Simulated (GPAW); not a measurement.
**Quasiparticle gap of CsPbF3 (Pm-3m) in GPAW**

How does a plane-wave GW calculation on CsPbF3 (Pm-3m) run from the first input to the gap?

Method: LDA and many-body steps on it, plane waves, in GPAW 26.7.0.

This is a report of a sequence of runs, with most program output left out.

## (1) The starting structure

It takes space group Pm-3m (No. 221, cubic). The conventional cell has a = 4.775 Å, b = 4.775 Å, c = 4.775 Å, α = 90.00°, β = 90.00°, γ = 90.00°. Nearest to Cs lie 12 F at 3.38 Å. Nearest to Pb lie 6 F at 2.39 Å. F has 2 Pb at 2.39 Å and 4 Cs at 3.38 Å nearest. Farther neighbours and most contacts between anions are not listed.

The cell and positions come from the Crystallography Open Database and are kept as given unless a step says otherwise. Spin-orbit coupling is left out unless a step names it.

## (2) Ground state

This step: GPAW 26.7.0; DFT, LDA, plane waves, PAW.

The ground-state density comes first.

run.py

```python
import json
import numpy as np
from gpaw.mpi import world
from ase import Atoms
from gpaw import GPAW, PW, FermiDirac

atoms = Atoms(['Cs', 'Pb', 'F', 'F', 'F'],
    cell=[[4.7748000000, 0.0000000000, 0.0000000000],
      [0.0000000000, 4.7748000000, 0.0000000000],
      [0.0000000000, 0.0000000000, 4.7748000000]],
    scaled_positions=[[0.5000000000, 0.5000000000, 0.5000000000],
      [0.0000000000, 0.0000000000, 0.0000000000],
      [0.5000000000, 0.0000000000, 0.0000000000],
      [0.0000000000, 0.5000000000, 0.0000000000],
      [0.0000000000, 0.0000000000, 0.5000000000]],
    pbc=(True, True, True))
calc = GPAW(mode=PW(600),
    xc='LDA',
    kpts={'size': (6, 6, 6), 'gamma': True},
    occupations=FermiDirac(0.001),
    nbands=-8,
    convergence={'density': 1e-6, 'bands': -3},
    maxiter=100,
    txt='gs.txt')
atoms.calc = calc
res = {'energy': atoms.get_potential_energy()}
kpts = calc.get_ibz_k_points()
res['kpts'] = kpts
res['eigenvalues'] = [calc.get_eigenvalues(kpt=k) for k in range(len(kpts))]
res['n_electrons'] = calc.get_number_of_electrons()
calc.write('gs.gpw')

if world.rank == 0:
    with open('result.json', 'w') as f:
        json.dump(res, f, default=lambda x: x.tolist())
```

Command:

```console
> mpirun -n 4 gpaw python run.py
```

Wall time 11 s (4 MPI ranks of Arm Neoverse V2, shared host); peak memory 0.78 GiB.

This step gave:

```yaml
total_energy: -24.75 eV
gap: 2.393 eV
k_of_the_valence_top: 0.5, 0.5, 0.5
k_of_the_conduction_bottom: 0.5, 0.5, 0.5
least_direct_gap: 2.393 eV
```

The gap is direct, at (0.500, 0.500, 0.500).

## (3) Empty states on the mesh, 2×2×2 mesh, 139 bands

The sums over transitions need many empty states on a uniform mesh; this step solves for them.

run.py

```python
import json
import numpy as np
from gpaw.mpi import world
from gpaw import GPAW

calc = GPAW('gs.gpw').fixed_density(kpts={'size': (2, 2, 2), 'gamma': True},
    nbands=162,
    convergence={'bands': 139},
    txt='nscf.txt')
calc.write('full.gpw', mode='all')
res = {}
kpts = calc.get_ibz_k_points()
res['kpts'] = kpts
res['eigenvalues'] = [calc.get_eigenvalues(kpt=k) for k in range(len(kpts))]
res['n_electrons'] = calc.get_number_of_electrons()

if world.rank == 0:
    with open('result.json', 'w') as f:
        json.dump(res, f, default=lambda x: x.tolist())
```

Command:

```console
> mpirun -n 4 gpaw python run.py
```

It took 20 s on 4 MPI ranks; peak memory 0.92 GiB.

This step gave:

| Item | Value |
| --- | --- |
| gap | 2.393 eV |
| k of the valence top | 0.5, 0.5, 0.5 |
| k of the conduction bottom | 0.5, 0.5, 0.5 |
| least direct gap | 2.393 eV |
| k points computed | 4 |
| lowest point of the top converged band, above the valence top | 53.4217 eV |

On this mesh the gap is 2.393 eV.

## (4) Screening and self-energy, 2×2×2 mesh, 129 bands, screening to 65 eV

G0W0 replaces the xc potential by the self-energy, built once from these orbitals. Only a window of levels is corrected, while the sums run over the empty bands that the input names.

This step: G0W0 on LDA, plane waves, PAW.

run.py

```python
import json
import numpy as np
from gpaw.mpi import world
from gpaw.response.g0w0 import G0W0

gw = G0W0('full.gpw',
    filename='gw',
    kpts=[0, 3],
    bands=(20, 24),
    ecut=65,
    nbands=129,
    integrate_gamma='WS',
    ppa=True)
gw.calculate()
res = {mode: {k: v for k, v in r.items() if k != 'sigma_eskwn'}
       for mode, r in gw.all_results.items()}

if world.rank == 0:
    with open('result.json', 'w') as f:
        json.dump(res, f, default=lambda x: x.tolist())
```

Command:

```console
> mpirun -n 4 gpaw python run.py
```

Run time: 11 s. Hardware: 4 MPI ranks; peak memory 1.4 GiB; 44 s of CPU time.

Numbers from this step:

```
G0W0 gap on the points computed              : 4.022 eV
least direct G0W0 gap on the computed points : 4.022 eV
Z at the valence top                         : 0.8006
Z at the conduction bottom                   : 0.8493
starting gap on the mesh                     : 2.393 eV
k of the valence top                         : 0.5, 0.5, 0.5
k of the conduction bottom                   : 0.5, 0.5, 0.5
```

The gap on the mesh goes from 2.39 eV to 4.02 eV, a correction of +1.63 eV.

Limits: finite bands, cutoff and mesh; no spin-orbit coupling; coarse k mesh. v1 is the top filled band, c1 the lowest empty one. The levels before and after the correction (eV, zero at the valence-band top of each column):

```
           conduction bottom  valence top
Kohn-Sham               2.39         0.00
     G0W0               4.02         0.00
```

```
                         level  energy (eV)
Kohn-Sham     (0.5 0.5 0.5) v2       -3.624
Kohn-Sham     (0.5 0.5 0.5) v1        0.000
Kohn-Sham  (0.5 0.5 0.5) c1-c2        2.393
     G0W0     (0.5 0.5 0.5) v2       -4.571
     G0W0     (0.5 0.5 0.5) v1        0.000
     G0W0  (0.5 0.5 0.5) c1-c2        4.022
```

## (5) Where the time went

Times are wall times on 4 MPI ranks of Arm Neoverse V2, shared host, good to a factor of about two.

```
                     step  time  share  memory (GiB)
             ground state  11 s   26 %          0.78
 empty states on the mesh  20 s   47 %          0.92
screening and self-energy  11 s   26 %           1.4
```

## (6) Results

| Quantity | Value |
| --- | --- |
| LDA gap | 2.39 eV, direct |
| G0W0 gap on the mesh | 4.02 eV |
| GW settings | 2×2×2 mesh, 129 bands, screening to 65 eV, Godby-Needs plasmon pole |
| known limits | not at the basis limit; no spin-orbit coupling; coarse k mesh |

In words: G0W0 moves the gap on the mesh from 2.39 eV to 4.02 eV (+1.63 eV), with Z of 0.80 and 0.85 at the edges. Only 2 of the mesh's irreducible points were corrected, so a valley elsewhere could overtake. The dearest step here is «empty states on the mesh». Bands and cutoff are finite, so the gap is not at the basis limit. The miss can reach some tenths of an eV and take either sign; the mesh is an error of its own. These stock PAW sets were not made for GW. In the G0W0 run levels were corrected at 2 k points alone, so a gap called «on the mesh» is the least over those, and an edge elsewhere would be missed. The 2×2×2 mesh is coarse for this cell, which bears on the long-range parts of exchange and screening. Where an edge is built on 6p states of lead, bismuth or thallium, scalar-relativistic gaps usually stand too wide, by a few tenths to over one eV. This is the ideal cubic cell; many perovskites, halides above all, are cubic only on average, and local tilts or off-centring can widen the gap. The many-body steps are scalar-relativistic: spin-orbit coupling is not in them.

[Paths, hosts, dates, memory and timing lines, banners, echoed tables and standing remarks are left out of the program output.]

[Logs are printed without paths, hosts, clocks, repeated set-up lines and the standing remarks that a program may print on its own settings, such as how far it seeks lower states.]

[Runs of the session that timed out or met a known fault of the program may be left out.]

[Hosts, paths, dates, database ids (printed as entryN), source tags and the programs' standing remarks are cut or masked in the printed files.]
